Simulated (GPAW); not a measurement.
# Bands by layer and vacuum level of monolayer GaS, strain +1 %

How far below the vacuum do the levels of monolayer GaS, strain +1 % lie, and where along the normal do they sit?

Calculated with GPAW 26.7.0; DFT, PBEsol, PAW datasets of GPAW, plane waves, scalar-relativistic.

## 1. The structure

The cell holds 4 atoms: 2 S and 2 Ga. Its edges and angles: a = 3.621 Å, b = 3.621 Å, c = 19.650 Å, α = 90.0°, β = 90.0°, γ = 120.0°. It derives from GaS. How the cell was made: sheets cut from a layered crystal; 1 sheet; biaxial strain (%): 1. Regions: L1, 1 atom (1 S); L2, 1 atom (1 Ga); L3, 1 atom (1 Ga); rest, 1 atom (1 S). Vacuum lies along c.

Structure file:

```xyz
4
Lattice="3.6208 0.0000 0.0000 -1.8104 3.1357 0.0000 0.0000 0.0000 19.6500" Properties=species:S:1:pos:R:3
S     1.8104    1.0452   12.1500
Ga    0.0000    2.0905   11.0650
Ga    0.0000    2.0905    8.5850
S     1.8104    1.0452    7.5000
```

## 2. Relaxing the atoms

Levels and vacuum steps follow bond lengths, so the atoms are relaxed first.

Input file run.py:

```python
import json
import numpy as np
from ase import Atoms
from ase.parallel import paropen
from gpaw import GPAW, PW, FermiDirac, Mixer, MixerDif, setup_paths
from ase.constraints import FixAtoms
from ase.optimize import BFGS

setup_paths.insert(0, '.')
atoms = Atoms(['S', 'Ga', 'Ga', 'S'],
              cell=[[3.62085, 0.0, 0.0], [-1.810425, 3.135748, 0.0], [0.0, 0.0, 19.65]],
              scaled_positions=[[0.666667, 0.333333, 0.618321], [0.333333, 0.666667, 0.563104], [0.333333, 0.666667, 0.436896], [0.666667, 0.333333, 0.381679]],
              pbc=(True, True, True))
params = dict(mode=PW(420),
              xc='PBEsol',
              kpts={'size': (6, 6, 1), 'gamma': True},
              occupations=FermiDirac(0.02),
              nbands=-8,
              maxiter=200,
              txt='gs.txt',
              mixer=Mixer(0.05, 8, 80))
atoms.calc = calc = GPAW(**params)
opt = BFGS(atoms, trajectory='relax.traj', logfile='relax.log')
done = opt.run(fmax=0.03, steps=45)
atoms.get_potential_energy()
ef = calc.get_fermi_level()
nk, ns = len(calc.get_ibz_k_points()), calc.get_number_of_spins()
out = dict(free=atoms.get_potential_energy(force_consistent=True), ef=ef, nel=calc.get_number_of_electrons(), cell=atoms.cell[:], frac=atoms.get_scaled_positions(wrap=False),
           eig=[[calc.get_eigenvalues(k, s) for k in range(nk)] for s in range(ns)], forces=atoms.get_forces(apply_constraint=False), done=bool(done))
out['v'] = calc.get_electrostatic_potential().mean(axis=(0, 1))
with paropen('out.json', 'w') as f:
    json.dump(out, f, default=lambda a: a.tolist())
```

Launch:

```
$ gpaw-setup -f PBEsol S > setup.log
$ gpaw-setup -f PBEsol Ga > setup.log
$ OMP_NUM_THREADS=1 mpirun -n 2 gpaw python run.py > run.log
```

Numbers of over 12 decimals in the logs are rounded to 6 here.

The program printed:

```text
__  _  _
 | _ |_)|_||  |
 |__||  | ||/\| - 26.7.0

units:  Angstrom and eV
cores:  2
OpenMP: True

Versions:

Paths:
        _gpaw.cpython-312-x86_64-linux-gnu.so

Git-hashes:

OMP_NUM_THREADS: 1

Environment variables:
  GPAW_CPUPY:          False
  GPAW_DEBUG:          False
  GPAW_MPI_BACKEND:    cgpaw
  GPAW_MPI_OPTIONS:    None
  GPAW_NO_C_EXTENSION: False
  GPAW_NO_GPU_MPI:     False
  GPAW_TRACE:          False
  GPAW_USE_GPUS:       False

Input parameters:
  mode=PW(ecut=420.0),
  kpts=MonkhorstPack(size=(6, 6, 1), gamma=True),
  maxiter=200,
  mixer=Pulay(name='pulay', nmaxold=8, beta=0.05, weight=80, sigma=0.015, g_ss=None),
  nbands=-8,
  occupations=Occupations(name='fermi-dirac', width=0.02, fixmagmom=False),
  xc=XC(name='PBEsol')

Diagonalizing LCAO Hamiltonian
Converting LCAO to pw mode

           S
        Ga

        Ga

           S

Atoms  # Å, Bohr magnetons
|   | symbol |         x |        y |         z |    initial magnetic moments |
|---|--------|-----------|----------|-----------|-----------------------------|
| 0 |      S |  1.810427 | 1.045248 | 12.150008 | ( 0.0000,  0.0000,  0.0000) |
| 1 |     Ga | -0.000002 | 2.090500 | 11.064994 | ( 0.0000,  0.0000,  0.0000) |
| 2 |     Ga | -0.000002 | 2.090500 |  8.585006 | ( 0.0000,  0.0000,  0.0000) |
| 3 |      S |  1.810427 | 1.045248 |  7.499992 | ( 0.0000,  0.0000,  0.0000) |

Unit cell  # Å
| periodic |         x |        y |         z |   lengths |     angles |
|----------|-----------|----------|-----------|-----------|------------|
|      yes |  3.620850 | 0.000000 |  0.000000 |  3.620850 |  90.000000 |
|      yes | -1.810425 | 3.135748 |  0.000000 |  3.620850 |  90.000000 |
|      yes |  0.000000 | 0.000000 | 19.650000 | 19.650000 | 120.000001 |

Number of symmetries: 2
Symmetry operations  # r_c * U_cc + t_c -> r_c
|   | kind |            matrix            |
|---|------|------------------------------|
| 0 |  E   |  1, 0, 0,  0, 1, 0,  0, 0, 1 |
| 1 |  σ   |  1, 0, 0,  0, 1, 0,  0, 0,-1 |

BZ-sampling:
  Number of BZ points: 36
  Number of IBZ points: 20

  Monkhorst-Pack size: [6, 6, 1]
  Monkhorst-Pack shift: [0.083333, 0.083333, 0.0]

K-points  # in reciprocal-cell coordinates
|     |                                coordinates |     weight |
|-----|--------------------------------------------|------------|
|   0 | (  0.00000000,   0.00000000,   0.00000000) | 0.02777778 |
|   1 | (  0.00000000,   0.16666667,   0.00000000) | 0.05555556 |
|   2 | (  0.00000000,   0.33333333,   0.00000000) | 0.05555556 |
|   3 | (  0.00000000,   0.50000000,   0.00000000) | 0.02777778 |
|   4 | (  0.16666667,  -0.33333333,   0.00000000) | 0.05555556 |
|   5 | (  0.16666667,  -0.16666667,   0.00000000) | 0.05555556 |
|   6 | (  0.16666667,   0.00000000,   0.00000000) | 0.05555556 |
|   7 | (  0.16666667,   0.16666667,   0.00000000) | 0.05555556 |
|   8 | (  0.16666667,   0.33333333,   0.00000000) | 0.05555556 |
|   9 | (  0.16666667,   0.50000000,   0.00000000) | 0.05555556 |
| ... |                                            |            |
|  19 | (  0.50000000,   0.50000000,   0.00000000) | 0.02777778 |

Plane wave coefficients: 4404
Cutoff: 420.0 eV

Spin-components: 1 (collinear spins)
Bands:           17
Projectors:      20
Spin-degeneracy: 2
Datatype:        complex128

  Storage: CPU
  Wave functions: 23_332_160 bytes (11_666_080 per core)
  Projectors: 31_567_040 bytes (15_783_520 per core)

Parallelization:
  kpt:    2
  domain: 1
  band:   1

Density:
  Valence electrons: 18.0
  Components: 1
  Grid points: [18 18 96]
  Charge: 0.0  # |e|

Potential:
  Grid points: [18 18 96]

species:
  S:
    name:    Sulfur
    Z:       16.0
    valence: 6
    core:    10
    charge:  0.0  # [|e|]
    compensation charges:
      type: gauss
      rc: 0.24  # [Å]
      lmax: 2
    cutoffs:
      filter: 1.77  # [Å]
      core: 1.66  # [Å]
    projectors
    | kind |    occ | energy [eV] | rcut [Å] |
    |------|--------|-------------|----------|
    |   3s |  2.000 |     -17.192 |    0.974 |
    |   3p |  4.000 |      -6.978 |    0.979 |
    |    s |        |      10.020 |    0.974 |
    |    p |        |      20.234 |    0.979 |
    |    d |        |       0.000 |    0.900 |

    Using partial waves for S as LCAO basis

  Ga:
    name:    Gallium
    Z:       31.0
    valence: 3
    core:    28
    charge:  0.0  # [|e|]
    compensation charges:
      type: gauss
      rc: 0.37  # [Å]
      lmax: 2
    cutoffs:
      filter: 2.06  # [Å]
      core: 4.17  # [Å]
    projectors
    | kind |    occ | energy [eV] | rcut [Å] |
    |------|--------|-------------|----------|
    |   4s |  2.000 |      -8.959 |    1.164 |
    |   4p |  1.000 |      -2.572 |    1.164 |
    |    s |        |      18.252 |    1.164 |
    |    p |        |      24.640 |    1.164 |
    |    d |        |       0.000 |    1.164 |

    Using partial waves for Ga as LCAO basis

Reference energy: -127369.269447  # eV

eigensolver:
  PPCG
  Converge bands: occupied
  niter=2

density mixing:
  Pulay-Mixer
  Linear mixing parameters: 0.05
  Old densities: 8
  Fourier metric: weight=80, sigma=0.015

occupation numbers:
  Fermi-Dirac:
    width: 0.0200  # eV

poisson solver:
  ecut: 3360.0  # eV

xc functional:
  name: PBEsol with 2 nearest neighbor stencil

Initialization done in: 3.899 s

convergence criteria:
- Maximum [total energy] change in last 3 cyles: 0.0005 eV / valence electron
- Maximum integral of absolute [dens]ity change: 0.0001 electrons / valence electron
- Maximum integral of absolute [eigenst]ate change: 4e-08 eV^2 / valence electron
maximum number of iterations: 200

SCF iterations
|iter     |     time |      energy | eigst |  dens |
|---------|----------|-------------|-------|-------|
|iter:   1|          |  -18.273325 | -0.24 |       |
|iter:   2|          |  -18.219275 | -1.71 | -0.93 |
|iter:   3|          |  -17.990636 | -2.10 | -0.97 |
|iter:   4|          |  -17.964952 | -2.82 | -1.20 |
|iter:   5|          |  -17.941298 | -2.43 | -1.31 |
|iter:   6|          |  -17.950883 | -2.86 | -1.64 |
|iter:   7|          |  -17.935507 | -3.01 | -1.81 |
|iter:   8|          |  -17.935521 | -4.68 | -2.59 |
|iter:   9|          |  -17.935419c| -4.76 | -2.66 |
|iter:  10|          |  -17.935425c| -5.76 | -3.35 |
|iter:  11|          |  -17.935414c| -5.98 | -3.28 |
|iter:  12|          |  -17.935414c| -7.29 | -3.92 |
|iter:  13|          |  -17.935414c| -7.66c| -4.14c|

Converged in 13 steps
SCF loop duration: 16.703 s (1.285 s/step)
Energy contributions relative to reference atoms: (reference = -127369.269447)

Energy contributions:
[...]
|iter:   1|          |  -17.938261c| -4.87 |       |
|iter:   2|          |  -17.938229c| -6.52 | -3.11 |
|iter:   3|          |  -17.938160c| -5.43 | -3.21 |
[...]
|iter:   7|          |  -17.938137c| -7.68c| -4.22c|

Converged in 7 steps
SCF loop duration: 9.637 s (1.377 s/step)
Energy contributions relative to reference atoms: (reference = -127369.269447)

Energy contributions:
  Kinetic:          33.218816
  Coulomb:         -30.528979
  Zero:              0.123711
  External:          0.000000
  Xc:              -20.751686
  Entropy:          -0.000000
  Spinorbit:         0.000000
  ----------------------------
  Free energy:     -17.938137
  Extrapolated:    -17.938137

dipole moment: (-0.842490, 0.486259, -0.000727)  # |e|*Ang

Fermi level: -1.372
Eigenvalues  # (at kpt = [0.000, 0.000, 0.000])
| band index |      eig [eV] | occ [0-2] |
|------------|---------------|-----------|
[...]
Gap: 2.402 eV
Transition (v -> c):
  (s=0, k=1, n=8, [0.00, 0.17, 0.00]) -> (s=0, k=0, n=9, [0.00, 0.00, 0.00])
Direct/indirect transitions are different
Direct gap: 2.508 eV
Transition at: (s=0, k=0, n=8, [0.00, 0.00, 0.00])

Forces  # eV/Ang
|        x |        y |        z |
|----------|----------|----------|
|  0.00000 | -0.00000 | -0.10055 |  # S    0
| -0.00000 |  0.00000 |  0.02229 |  # Ga   1
| -0.00000 |  0.00000 | -0.02229 |  # Ga   2
|  0.00000 | -0.00000 |  0.10055 |  # S    3

Force computation time: 0.167  # s

           S
        Ga

        Ga

           S

Atoms  # Å, Bohr magnetons
|   | symbol |        x |        y |         z |    initial magnetic moments |
|---|--------|----------|----------|-----------|-----------------------------|
| 0 |      S | 1.810424 | 1.045251 | 12.116535 | ( 0.0000,  0.0000,  0.0000) |
| 1 |     Ga | 0.000002 | 2.090498 | 11.042956 | ( 0.0000,  0.0000,  0.0000) |
| 2 |     Ga | 0.000002 | 2.090498 |  8.607044 | ( 0.0000,  0.0000,  0.0000) |
| 3 |      S | 1.810424 | 1.045251 |  7.533465 | ( 0.0000,  0.0000,  0.0000) |

Unit cell  # Å
| periodic |         x |        y |         z |   lengths |     angles |
|----------|-----------|----------|-----------|-----------|------------|
|      yes |  3.620850 | 0.000000 |  0.000000 |  3.620850 |  90.000000 |
|      yes | -1.810425 | 3.135748 |  0.000000 |  3.620850 |  90.000000 |
|      yes |  0.000000 | 0.000000 | 19.650000 | 19.650000 | 120.000001 |

Initialization done in: 0.382 s

convergence criteria:
- Maximum [total energy] change in last 3 cyles: 0.0005 eV / valence electron
- Maximum integral of absolute [dens]ity change: 0.0001 electrons / valence electron
- Maximum integral of absolute [eigenst]ate change: 4e-08 eV^2 / valence electron
maximum number of iterations: 200

SCF iterations
|iter     |     time |      energy | eigst |  dens |
|---------|----------|-------------|-------|-------|
|iter:   1|          |  -17.981214 | -2.34 |       |
|iter:   2|          |  -17.970195 | -3.97 | -1.85 |
|iter:   3|          |  -17.945947 | -2.80 | -1.94 |
|iter:   4|          |  -17.944718 | -4.33 | -2.36 |
[...]
|iter:   9|          |  -17.938083c| -6.68 | -3.74 |
|iter:  10|          |  -17.938083c| -7.26 | -3.98 |
|iter:  11|          |  -17.938083c| -7.39 | -4.19c|
|iter:  12|          |  -17.938083c| -8.12c| -4.87c|

Converged in 12 steps
SCF loop duration: 16.297 s (1.358 s/step)
Energy contributions relative to reference atoms: (reference = -127369.269447)

Energy contributions:
  Kinetic:          36.003460
  Coulomb:         -32.867587
  Zero:              0.122459
  External:          0.000000
  Xc:              -21.196415
  Entropy:          -0.000000
  Spinorbit:         0.000000
  ----------------------------
  Free energy:     -17.938083
  Extrapolated:    -17.938083

dipole moment: (-0.845304, 0.487982, -0.000293)  # |e|*Ang

Fermi level: -1.312
Eigenvalues  # (at kpt = [0.000, 0.000, 0.000])
| band index |      eig [eV] | occ [0-2] |
|------------|---------------|-----------|
[...]
Gap: 2.356 eV
Transition (v -> c):
  (s=0, k=1, n=8, [0.00, 0.17, 0.00]) -> (s=0, k=3, n=9, [0.00, 0.50, 0.00])
Direct/indirect transitions are different
Direct gap: 2.467 eV
Transition at: (s=0, k=0, n=8, [0.00, 0.00, 0.00])

Forces  # eV/Ang
|        x |       y |        z |
|----------|---------|----------|
| -0.00011 | 0.00008 |  0.08825 |  # S    0
| -0.00002 | 0.00001 | -0.01655 |  # Ga   1
| -0.00002 | 0.00001 |  0.01655 |  # Ga   2
| -0.00011 | 0.00008 | -0.08825 |  # S    3

Force computation time: 0.151  # s

           S
        Ga

        Ga

           S

Atoms  # Å, Bohr magnetons
|   | symbol |        x |        y |         z |    initial magnetic moments |
|---|--------|----------|----------|-----------|-----------------------------|
| 0 |      S | 1.810424 | 1.045251 | 12.130244 | ( 0.0000,  0.0000,  0.0000) |
| 1 |     Ga | 0.000001 | 2.090498 | 11.047552 | ( 0.0000,  0.0000,  0.0000) |
| 2 |     Ga | 0.000001 | 2.090498 |  8.602448 | ( 0.0000,  0.0000,  0.0000) |
| 3 |      S | 1.810424 | 1.045251 |  7.519756 | ( 0.0000,  0.0000,  0.0000) |

Unit cell  # Å
| periodic |         x |        y |         z |   lengths |     angles |
|----------|-----------|----------|-----------|-----------|------------|
|      yes |  3.620850 | 0.000000 |  0.000000 |  3.620850 |  90.000000 |
|      yes | -1.810425 | 3.135748 |  0.000000 |  3.620850 |  90.000000 |
|      yes |  0.000000 | 0.000000 | 19.650000 | 19.650000 | 120.000001 |

Initialization done in: 0.343 s

convergence criteria:
- Maximum [total energy] change in last 3 cyles: 0.0005 eV / valence electron
- Maximum integral of absolute [dens]ity change: 0.0001 electrons / valence electron
- Maximum integral of absolute [eigenst]ate change: 4e-08 eV^2 / valence electron
maximum number of iterations: 200

SCF iterations
|iter     |     time |      energy | eigst |  dens |
|---------|----------|-------------|-------|-------|
|iter:   1|          |  -17.948754 | -2.98 |       |
|iter:   2|          |  -17.946308 | -4.63 | -2.18 |
|iter:   3|          |  -17.941088c| -3.54 | -2.27 |
|iter:   4|          |  -17.940620c| -5.02 | -2.70 |
|iter:   5|          |  -17.939477c| -4.32 | -2.90 |
|iter:   6|          |  -17.939364c| -4.71 | -2.92 |
|iter:   7|          |  -17.939327c| -5.84 | -3.23 |
|iter:   8|          |  -17.939319c| -5.90 | -3.40 |
|iter:   9|          |  -17.939319c| -7.60c| -4.20c|

Converged in 9 steps
SCF loop duration: 12.350 s (1.372 s/step)
Energy contributions relative to reference atoms: (reference = -127369.269447)

Energy contributions:
  Kinetic:          34.666371
  Coulomb:         -31.743188
  Zero:              0.123553
  External:          0.000000
  Xc:              -20.986055
  Entropy:          -0.000000
  Spinorbit:         0.000000
  ----------------------------
  Free energy:     -17.939319
  Extrapolated:    -17.939319

dipole moment: (-0.843896, 0.487224, -0.000026)  # |e|*Ang

Fermi level: -1.312
Eigenvalues  # (at kpt = [0.000, 0.000, 0.000])
| band index |      eig [eV] | occ [0-2] |
|------------|---------------|-----------|
[...]
|          9 |        -0.011 |     0.000 |
|         10 |         1.011 |     0.000 |
|         11 |         2.819 |     0.000 |
|         12 |         2.819 |     0.000 |
|         13 |         3.471 |     0.000 |
|         14 |         3.539 |     0.000 |
|         15 |         4.043 |     0.000 |
|         16 |         4.557 |     0.000 |

Gap: 2.379 eV
Transition (v -> c):
  (s=0, k=1, n=8, [0.00, 0.17, 0.00]) -> (s=0, k=0, n=9, [0.00, 0.00, 0.00])
Direct/indirect transitions are different
Direct gap: 2.486 eV
Transition at: (s=0, k=0, n=8, [0.00, 0.00, 0.00])

Forces  # eV/Ang
|        x |       y |        z |
|----------|---------|----------|
| -0.00006 | 0.00005 |  0.00089 |  # S    0
| -0.00001 | 0.00001 | -0.00023 |  # Ga   1
| -0.00001 | 0.00001 |  0.00023 |  # Ga   2
| -0.00006 | 0.00005 | -0.00089 |  # S    3

Force computation time: 0.164  # s
```

Elapsed: 88 s, on 2 MPI ranks of Intel Xeon at 2.80GHz (Skylake/Cascade Lake), shared host.

Step by step:

```
step  energy less that of the first step (eV)  largest force (eV/Å)
   1                                   0.0000                0.2007
   2                                  -0.0010                0.1459
   3                                  -0.0025                0.0966
   4                                  -0.0027                0.1006
   5                                  -0.0027                0.0883
   6                                  -0.0039                0.0009
```

The atoms that moved most (Å):

| atom | dx | dy | dz | length |
| --- | --- | --- | --- | --- |
| S4 | 0.000 | 0.000 | 0.020 | 0.020 |
| S1 | 0.000 | 0.000 | -0.020 | 0.020 |
| Ga2 | 0.000 | 0.000 | -0.017 | 0.017 |
| Ga3 | 0.000 | 0.000 | 0.017 | 0.017 |

Final coordinates:

```xyz
4
Lattice="3.6208 0.0000 0.0000 -1.8104 3.1357 0.0000 0.0000 0.0000 19.6500" Properties=species:S:1:pos:R:3
S     1.8104    1.0453   12.1302
Ga    0.0000    2.0905   11.0476
Ga    0.0000    2.0905    8.6024
S     1.8104    1.0453    7.5198
```

A gap read on the k-mesh alone can miss the band edges.

Numbers from this step:

```yaml
free_energy: -17.94 eV
fermi_energy: -1.312 eV
gap_on_the_k_mesh: 2.379 eV
ionisation_potential_upper_face: 6.254 eV
upper_vacuum_level_less_the_lowest_empty_level_kohn_sham_affinity: 3.874 eV
ionisation_potential_lower_face: 6.254 eV
```

The relaxation ends 1.0 meV an atom lower, with a reported largest force of 9.0e-4 eV/Å.

[end of part 1 of 2]

[Logs are printed without paths, hosts, clocks, repeated set-up lines and the standing remarks that a program may print on its own settings, such as how far it seeks lower states.]

[Hosts, paths, dates, database ids (printed as entryN), source tags and the programs' standing remarks are cut or masked in the printed files.]

[Maps of the electrostatic potential energy from the unnamed code leave out the sawtooth potential of an applied field or a dipole correction, so their vacuum need not be flat; work functions include it.]
